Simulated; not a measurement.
**Cost against accuracy in the optics of CaS (Oldhamite)**

How far do the settings move the optical read-outs of CaS (Oldhamite)? The cell comes from an older database entry, whose edges can differ from later determinations, mostly by under a per cent.

Program: an electronic-structure code. Level of theory: DFT, PBE, plane-wave PAW, default files, scalar-relativistic, independent-particle optical response without local fields. Results are calculated unless marked as measured.

The database entry behind the starting cell differs from later determinations by our own check (0.1 to 0.3 % short, probably kX units), so it need not match the best structure at ambient conditions.

## 1. Set-up

The structure is cubic, space group Fm-3m (No. 225). Conventional cell: a = 5.686 Å, b = 5.686 Å, c = 5.686 Å, α = 90.00°, β = 90.00°, γ = 90.00°. Nearest to Ca lie 6 S at 2.84 Å. S has 6 Ca at 2.84 Å nearest. Farther neighbours and most contacts between anions are not listed.

Coordinates:

```cif
data_structure
_symmetry_space_group_name_H-M 'Fm-3m'
_symmetry_Int_Tables_number 225
_cell_length_a 5.6860
_cell_length_b 5.6860
_cell_length_c 5.6860
_cell_angle_alpha 90.000
_cell_angle_beta 90.000
_cell_angle_gamma 90.000
_cell_volume 183.83
loop_
_atom_site_label
_atom_site_type_symbol
_atom_site_symmetry_multiplicity
_atom_site_Wyckoff_symbol
_atom_site_fract_x
_atom_site_fract_y
_atom_site_fract_z
_atom_site_occupancy
Ca1 Ca 4 a 0.00000 0.00000 0.00000 1
S1 S 4 b 0.50000 0.00000 0.00000 1
```

## 2. Spectrum

The spectrum is a sum over vertical transitions between filled and empty bands at the fixed density, so many empty bands are needed.

input.yaml reads:

```yaml
crystal:
  lattice:
    - [0.0, 2.843, 2.843]
    - [2.843, 0.0, 2.843]
    - [2.843, 2.843, 0.0]
  atoms:
    - { symbol: Ca, position: [0.0, 0.0, 0.0] }
    - { symbol: S, position: [0.5, 0.5, 0.5] }
kpoints:
  mp_grid: { grid: [7, 7, 7] }
scf:
  occupations: { method: fixed }
hamiltonian:
  xc: pbe
  pseudopotentials: { kind: paw }
output:
  optics:
    e_range: [0, 20]
    de: 0.05
    sigma: 0.1
    nscf_kmesh: { grid: [9, 9, 9] }
    bands: auto
```

Run with:

```sh
$ dft run input.yaml --threads 2 --pin off --max-ram 5120MiB --backend cpu --events-out ev --progress --plain --runs-dir out
```

Numbers of over 12 decimals in the logs are rounded to 6 here.

Output:

```text
[...]
Crystal: 2 atoms, lattice volume = 45.958 Å³
Basis set: ecut = 420 eV, 893 PW (Γ)
Bands: 12, of which v1, the nominal top of the filled ones, is band 8 counted from 1 (7 counted from 0)
[...]
Space group: Fm-3m (ITA 225), of the structure as read, at distance tolerance 3.6e-5 Å
k-points: 20 of 343
[...]
preconditioner: auto → none  [insulator: Δε(μ)=2.413 eV  Ē_g=16.329 eV  n_scr=14 (ndim 8)  ℏωp=20.5 eV  f_vac=0.000  ε∞_Penn≈2.6]
[...]
SCF 1 converged in 9 iterations: F = -2723.260443 eV  dr2 = 9.48e-12
[...]
SCF converged after 9 iterations
Free energy (F): -2723.260443 eV
[...]
Fermi energy:    6.018164 eV
[...]
(head of the table of spectra)
# eps_inf(xx yy zz) = 5.460140 5.460140 5.460140
# eps_inf_bands = all
# eps_inf_summed_bands(xx yy zz) = 5.450796 5.450796 5.450796
# eps_inf_completed(xx yy zz) = 5.460140 5.460140 5.460140
# k_sum = mesh_cells
# eps2_relative_error = 0.0030
# eps_inf_relative_error = 0.0037
# f_sum_n_eff(xx yy zz) = 12.290783 12.290783 12.290783 of n_electrons = 16.000000
# f_sum_n_eff_momentum_only(xx yy zz) = 13.360788 13.360788 13.360788
# n_bands = 41
# n_bands_set_by = photon_energy
# valid_up_to_ev = 36.875218
# evaluated_top_ev = 80.600000
# all_electron_strengths = true
# band_completion = completed
# lanczos_steps = 6
# wanted_up_to_ev = 29.300000
# change_inside_cells = 0.0001 (estimated)
```

Elapsed: 11 s, on 2 threads of Arm Neoverse V2, shared host; peak memory 0.61 GiB; 21 s of CPU time.

Numbers from this step:

```
electronic dielectric constant ε∞, mean over x, y and z (by symmetry where fewer were run)                                                          : 5.460
absorption onset, first axis (α over 10⁴ cm⁻¹, or the direct gap if that lies higher)                                                               : 3.189 eV
main peak of Im epsilon, first axis                                                                                                                 : 6.245 eV
centre of weight of the strongest loss peak in the window                                                                                           : 17.28 eV
photocurrent from vertical transitions in a film 500 nm thick on a perfect mirror (two passes), AM1.5G, no front reflection, all carriers collected : 1.089 mA/cm²
least direct gap on the mesh                                                                                                                        : 3.189 eV
bands summed                                                                                                                                        : 41
spectra valid up to                                                                                                                                 : 36.88 eV
program's estimate of the k-sum error in Im epsilon                                                                                                 : 0.3 %
electrons in the f-sum                                                                                                                              : 12.29
```

Im ε, any direction against photon energy; read off at these points:

```
photon energy (eV)  Im ε, any direction
              2.50                    0
              3.00              0.00872
              3.50                 2.93
              4.00                 4.35
              4.50                 5.64
              5.00                 6.57
              5.50                 6.99
              6.00                 7.55
              6.25                 8.26
              6.50                 7.22
              7.00                 7.33
              7.50                 7.21
              8.00                 5.78
              8.50                 3.62
              9.00                 3.38
              9.50                 1.79
             10.00                 1.33
             10.50                 1.67
             11.00                 1.55
             11.35                 2.45
             11.50                 2.29
             12.00                 2.44
             12.50                 1.55
             13.00                0.952
             13.50                0.961
             14.00                0.867
             14.50                0.853
             15.00                0.451
             15.50                0.610
             16.00                0.453
             16.50                0.393
             17.00                0.573
             17.50                0.158
             18.00                0.154
             18.50                0.204
             19.00                0.133
             19.50                0.117
             20.00                0.105
```

## 3. Functional LDA

The cell stays as it is, so only the potential changes with the functional.

This step: DFT, LDA, plane-wave PAW, default files, scalar-relativistic, independent-particle optical response without local fields.

input.yaml, as its differences from that of step 2:

```diff
@@ -13,3 +13,3 @@
 hamiltonian:
-  xc: pbe
+  xc: lda
   pseudopotentials: { kind: paw }
```

Output:

```text
[...]
Crystal: 2 atoms, lattice volume = 45.958 Å³
Basis set: ecut = 420 eV, 893 PW (Γ)
Bands: 12, of which v1, the nominal top of the filled ones, is band 8 counted from 1 (7 counted from 0)
[...]
k-points: 20 of 343
[...]
SCF 1 converged in 8 iterations: F = -2646.663537 eV  dr2 = 6.96e-13
[...]
SCF converged after 8 iterations
Free energy (F): -2646.663537 eV
[...]
Fermi energy:    5.789105 eV
[...]
(head of the table of spectra)
# eps_inf(xx yy zz) = 5.776693 5.776693 5.776693
# eps_inf_bands = all
# eps_inf_summed_bands(xx yy zz) = 5.767284 5.767284 5.767284
# eps_inf_completed(xx yy zz) = 5.776693 5.776693 5.776693
# k_sum = mesh_cells
# eps2_relative_error = 0.0037
# eps_inf_relative_error = 0.0037
# f_sum_n_eff(xx yy zz) = 12.262542 12.262542 12.262542 of n_electrons = 16.000000
# f_sum_n_eff_momentum_only(xx yy zz) = 13.429151 13.429151 13.429151
# n_bands = 41
# n_bands_set_by = photon_energy
# valid_up_to_ev = 36.626403
# evaluated_top_ev = 79.900000
# all_electron_strengths = true
# band_completion = completed
# lanczos_steps = 6
# wanted_up_to_ev = 29.050000
# change_inside_cells = 0.0001 (estimated)
```

Elapsed: 11 s, on 2 threads; peak memory 0.61 GiB.

This step gave:

| Quantity | Value |
| --- | --- |
| electronic dielectric constant ε∞, mean over x, y and z (by symmetry where fewer were run) | 5.777 |
| absorption onset, first axis (α over 10⁴ cm⁻¹, or the direct gap if that lies higher) | 2.993 eV |
| main peak of Im epsilon, first axis | 6.080 eV |
| centre of weight of the strongest loss peak in the window | 17.21 eV |
| photocurrent from vertical transitions in a film 500 nm thick on a perfect mirror (two passes), AM1.5G, no front reflection, all carriers collected | 1.896 mA/cm² |
| least direct gap on the mesh | 2.993 eV |
| spectra valid up to | 36.63 eV |
| program's estimate of the k-sum error in Im epsilon | 0.37 % |
| electrons in the f-sum | 12.26 |

The Im ε has structure finer than the step of the table below, so its rows give means over 1 eV, whole bins alone (the curve runs from 0 to 20 eV). Peaks (eV: height): base run 6.2: 8.26, 11.3: 2.45; functional LDA 6.1: 8.47, 11.2: 2.39.

The runs together. Im ε against photon energy; means over each step:

| photon energy (eV) | base run | functional LDA |
| --- | --- | --- |
| 2 | 0 | 0 |
| 3 | 0.703 | 1.42 |
| 4 | 4.46 | 5.28 |
| 5 | 6.41 | 6.88 |
| 6 | 7.55 | 7.74 |
| 7 | 7.02 | 7.24 |
| 8 | 5.68 | 5.30 |
| 9 | 3.01 | 2.80 |
| 10 | 1.46 | 1.42 |
| 11 | 1.87 | 1.88 |
| 12 | 2.19 | 2.00 |
| 13 | 1.03 | 0.938 |
| 14 | 0.908 | 0.884 |
| 15 | 0.560 | 0.546 |
| 16 | 0.472 | 0.458 |
| 17 | 0.434 | 0.409 |
| 18 | 0.164 | 0.176 |
| 19 | 0.156 | 0.147 |

ε∞ goes from 5.46 to 5.78, the least direct gap goes from 3.19 to 2.99 eV, the onset goes from 3.19 to 2.99 eV and the main peak goes from 6.25 to 6.08 eV, at about the same cost.

## 4. Settings drawn wide

A setting or two is moved away from the usual value to see whether the spectrum cares.

This step: DFT, PBE, plane-wave PAW, default files, scalar-relativistic, independent-particle optical response without local fields.

input.yaml, as its differences from that of step 3:

```diff
@@ -12,4 +12,5 @@
   occupations: { method: fixed }
+  lower_state_search: light
 hamiltonian:
-  xc: lda
+  xc: pbe
   pseudopotentials: { kind: paw }
```

Output:

```text
[...]
Crystal: 2 atoms, lattice volume = 45.958 Å³
Basis set: ecut = 420 eV, 893 PW (Γ)
Bands: 12, of which v1, the nominal top of the filled ones, is band 8 counted from 1 (7 counted from 0)
[...]
k-points: 20 of 343
[...]
SCF 1 converged in 9 iterations: F = -2723.260443 eV  dr2 = 9.48e-12
[...]
SCF converged after 9 iterations
Free energy (F): -2723.260443 eV
[...]
Fermi energy:    6.018164 eV
[...]
(head of the table of spectra)
# eps_inf(xx yy zz) = 5.460140 5.460140 5.460140
# eps_inf_bands = all
# eps_inf_summed_bands(xx yy zz) = 5.450796 5.450796 5.450796
# eps_inf_completed(xx yy zz) = 5.460140 5.460140 5.460140
# k_sum = mesh_cells
# eps2_relative_error = 0.0030
# eps_inf_relative_error = 0.0037
# f_sum_n_eff(xx yy zz) = 12.290783 12.290783 12.290783 of n_electrons = 16.000000
# f_sum_n_eff_momentum_only(xx yy zz) = 13.360788 13.360788 13.360788
# n_bands = 41
# n_bands_set_by = photon_energy
# valid_up_to_ev = 36.875218
# evaluated_top_ev = 80.600000
# all_electron_strengths = true
# band_completion = completed
# lanczos_steps = 6
# wanted_up_to_ev = 29.300000
# change_inside_cells = 0.0001 (estimated)
```

Run time: 11 s. Hardware: 2 threads; peak memory 0.62 GiB; 21 s of CPU time.

This step gave:

| Item | Value |
| --- | --- |
| electronic dielectric constant ε∞, mean over x, y and z (by symmetry where fewer were run) | 5.460 |
| absorption onset, first axis (α over 10⁴ cm⁻¹, or the direct gap if that lies higher) | 3.189 eV |
| main peak of Im epsilon, first axis | 6.245 eV |
| centre of weight of the strongest loss peak in the window | 17.28 eV |
| photocurrent from vertical transitions in a film 500 nm thick on a perfect mirror (two passes), AM1.5G, no front reflection, all carriers collected | 1.089 mA/cm² |
| least direct gap on the mesh | 3.189 eV |
| spectra valid up to | 36.88 eV |
| program's estimate of the k-sum error in Im epsilon | 0.3 % |
| electrons in the f-sum | 12.29 |

The Im ε has structure finer than the step of the table below, so its rows give means over 1 eV, whole bins alone (the curve runs from 0 to 20 eV). Peaks (eV: height): base run 6.2: 8.26, 11.3: 2.45; settings drawn wide 6.2: 8.26, 11.3: 2.45.

The runs together. Table of Im ε by photon energy; means over each step:

| photon energy (eV) | base run | settings drawn wide |
| --- | --- | --- |
| 2 | 0 | 0 |
| 3 | 0.703 | 0.703 |
| 4 | 4.46 | 4.46 |
| 5 | 6.41 | 6.41 |
| 6 | 7.55 | 7.55 |
| 7 | 7.02 | 7.02 |
| 8 | 5.68 | 5.68 |
| 9 | 3.01 | 3.01 |
| 10 | 1.46 | 1.46 |
| 11 | 1.87 | 1.87 |
| 12 | 2.19 | 2.19 |
| 13 | 1.03 | 1.03 |
| 14 | 0.908 | 0.908 |
| 15 | 0.560 | 0.560 |
| 16 | 0.472 | 0.472 |
| 17 | 0.434 | 0.434 |
| 18 | 0.164 | 0.164 |
| 19 | 0.156 | 0.156 |

ε∞ stays at 5.46, the least direct gap stays at 3.19 eV, the onset stays at 3.19 eV and the main peak stays at 6.25 eV, at about the same cost.

## 5. Settings drawn wide

input.yaml, as its differences from that of step 4:

```diff
@@ -12,3 +12,4 @@
   occupations: { method: fixed }
-  lower_state_search: light
+  initial_density: { chi_scale: 0.1 }
+  eigensolver: { kind: davidson }
 hamiltonian:
@@ -23 +24,3 @@
     bands: auto
+basis:
+  ecutwfc: "700 eV"
```

Output:

```text
[...]
Crystal: 2 atoms, lattice volume = 45.958 Å³
Basis set: ecut = 700 eV, 1917 PW (Γ)
Bands: 12, of which v1, the nominal top of the filled ones, is band 8 counted from 1 (7 counted from 0)
[...]
k-points: 20 of 343
[...]
SCF 1 converged in 9 iterations: F = -2723.260905 eV  dr2 = 1.90e-12
[...]
SCF converged after 9 iterations
Free energy (F): -2723.260905 eV
[...]
Fermi energy:    6.018175 eV
[...]
(head of the table of spectra)
# eps_inf(xx yy zz) = 5.460183 5.460183 5.460183
# eps_inf_bands = all
# eps_inf_summed_bands(xx yy zz) = 5.450792 5.450792 5.450792
# eps_inf_completed(xx yy zz) = 5.460183 5.460183 5.460183
# k_sum = mesh_cells
# eps2_relative_error = 0.0030
# eps_inf_relative_error = 0.0037
# f_sum_n_eff(xx yy zz) = 12.290337 12.290337 12.290337 of n_electrons = 16.000000
# f_sum_n_eff_momentum_only(xx yy zz) = 13.361961 13.361961 13.361961
# n_bands = 41
# n_bands_set_by = photon_energy
# valid_up_to_ev = 36.874784
# evaluated_top_ev = 80.600000
# all_electron_strengths = true
# band_completion = completed
# lanczos_steps = 8
# wanted_up_to_ev = 29.300000
# change_inside_cells = 0.0001 (estimated)
```

Run time: 16 s. Hardware: 2 threads; peak memory 0.63 GiB.

This step gave:

| Quantity | Value |
| --- | --- |
| spectra valid up to | 36.87 eV |

The runs together. Table of Im ε by photon energy; read off at these points:

```
photon energy (eV)  base run  settings drawn wide
              2.50         0                    0
              3.00   0.00872              0.00871
              3.50      2.93                 2.93
              4.00      4.35                 4.35
              4.50      5.64                 5.64
              5.00      6.57                 6.57
              5.50      6.99                 6.99
              6.00      7.55                 7.55
              6.25      8.26                 8.26
              6.50      7.22                 7.22
              7.00      7.33                 7.33
              7.50      7.21                 7.21
              8.00      5.78                 5.78
              8.50      3.62                 3.62
              9.00      3.38                 3.38
              9.50      1.79                 1.79
             10.00      1.33                 1.34
             10.50      1.67                 1.67
             11.00      1.55                 1.55
             11.35      2.45                 2.45
             11.50      2.29                 2.29
             12.00      2.44                 2.44
             12.50      1.55                 1.55
             13.00     0.952                0.953
             13.50     0.961                0.961
             14.00     0.867                0.867
             14.50     0.853                0.852
             15.00     0.451                0.451
             15.50     0.610                0.610
             16.00     0.453                0.453
             16.50     0.393                0.394
             17.00     0.573                0.571
             17.50     0.158                0.158
             18.00     0.154                0.154
             18.50     0.204                0.204
             19.00     0.133                0.133
             19.50     0.117                0.117
             20.00     0.105                0.105
```

ε∞ stays at 5.46, the least direct gap stays at 3.19 eV, the onset stays at 3.19 eV and the main peak stays at 6.25 eV, at 1.5 times the base run's time.

## 6. The ladder

Times are for 2 threads of Arm Neoverse V2, shared host. The runs compared:

| no. | run | electronic dielectric constant ε∞, mean over x, y and z (by symmetry where fewer were run) | absorption onset, first axis (α over 10⁴ cm⁻¹, or the direct gap if that lies higher) (eV) | main peak of Im epsilon, first axis (eV) | time | memory (GiB) |
| --- | --- | --- | --- | --- | --- | --- |
| 1 | spectrum | 5.460 | 3.189 | 6.245 | 11 s | 0.61 |
| 2 | functional LDA | 5.777 | 2.993 | 6.080 | 11 s | 0.61 |
| 3 | settings drawn wide | 5.460 | 3.189 | 6.245 | 11 s | 0.62 |
| 4 | settings drawn wide | 5.460 | 3.189 | 6.245 | 16 s | 0.63 |

## 7. Summary of results

| Property | Result |
| --- | --- |
| electronic dielectric constant ε∞, mean over x, y and z (by symmetry where fewer were run) (independent particles) | 5.46 |
| absorption onset, first axis (α over 10⁴ cm⁻¹, or the direct gap if that lies higher) | 3.19 eV |
| main peak of Im epsilon, first axis | 6.25 eV |
| centre of weight of the strongest loss peak in the window, first axis | 17.3 eV |
| photocurrent from vertical transitions in a film 500 nm thick on a perfect mirror (two passes), AM1.5G, no front reflection, all carriers collected | 1.09 mA/cm² |

In words: ε∞ moves most in “functional LDA” (+6 %). It changes by under 1 % in “settings drawn wide” and “settings drawn wide”. Lines 0.1 eV wide carry a tail of absorption under the direct gap, past the threshold already at 3.10 eV. Across the runs of step 6 the electronic dielectric constant ε∞, mean over x, y and z (by symmetry where fewer were run) runs from 5.46 (spectrum) to 5.78 (functional LDA), while the wall time spans a factor of 1.5. Excitons and phonon-assisted transitions are missing, and so are local fields; PBE gaps are as a rule too small, which pulls the onset down and ε∞ up. In the base run ε includes the program's bounded estimate of what the bands above those summed add.

[Logs are printed without paths, hosts, clocks, repeated set-up lines and the standing remarks that a program may print on its own settings, such as how far it seeks lower states.]

[Hosts, paths, dates, database ids (printed as entryN), source tags and the programs' standing remarks are cut or masked in the printed files.]
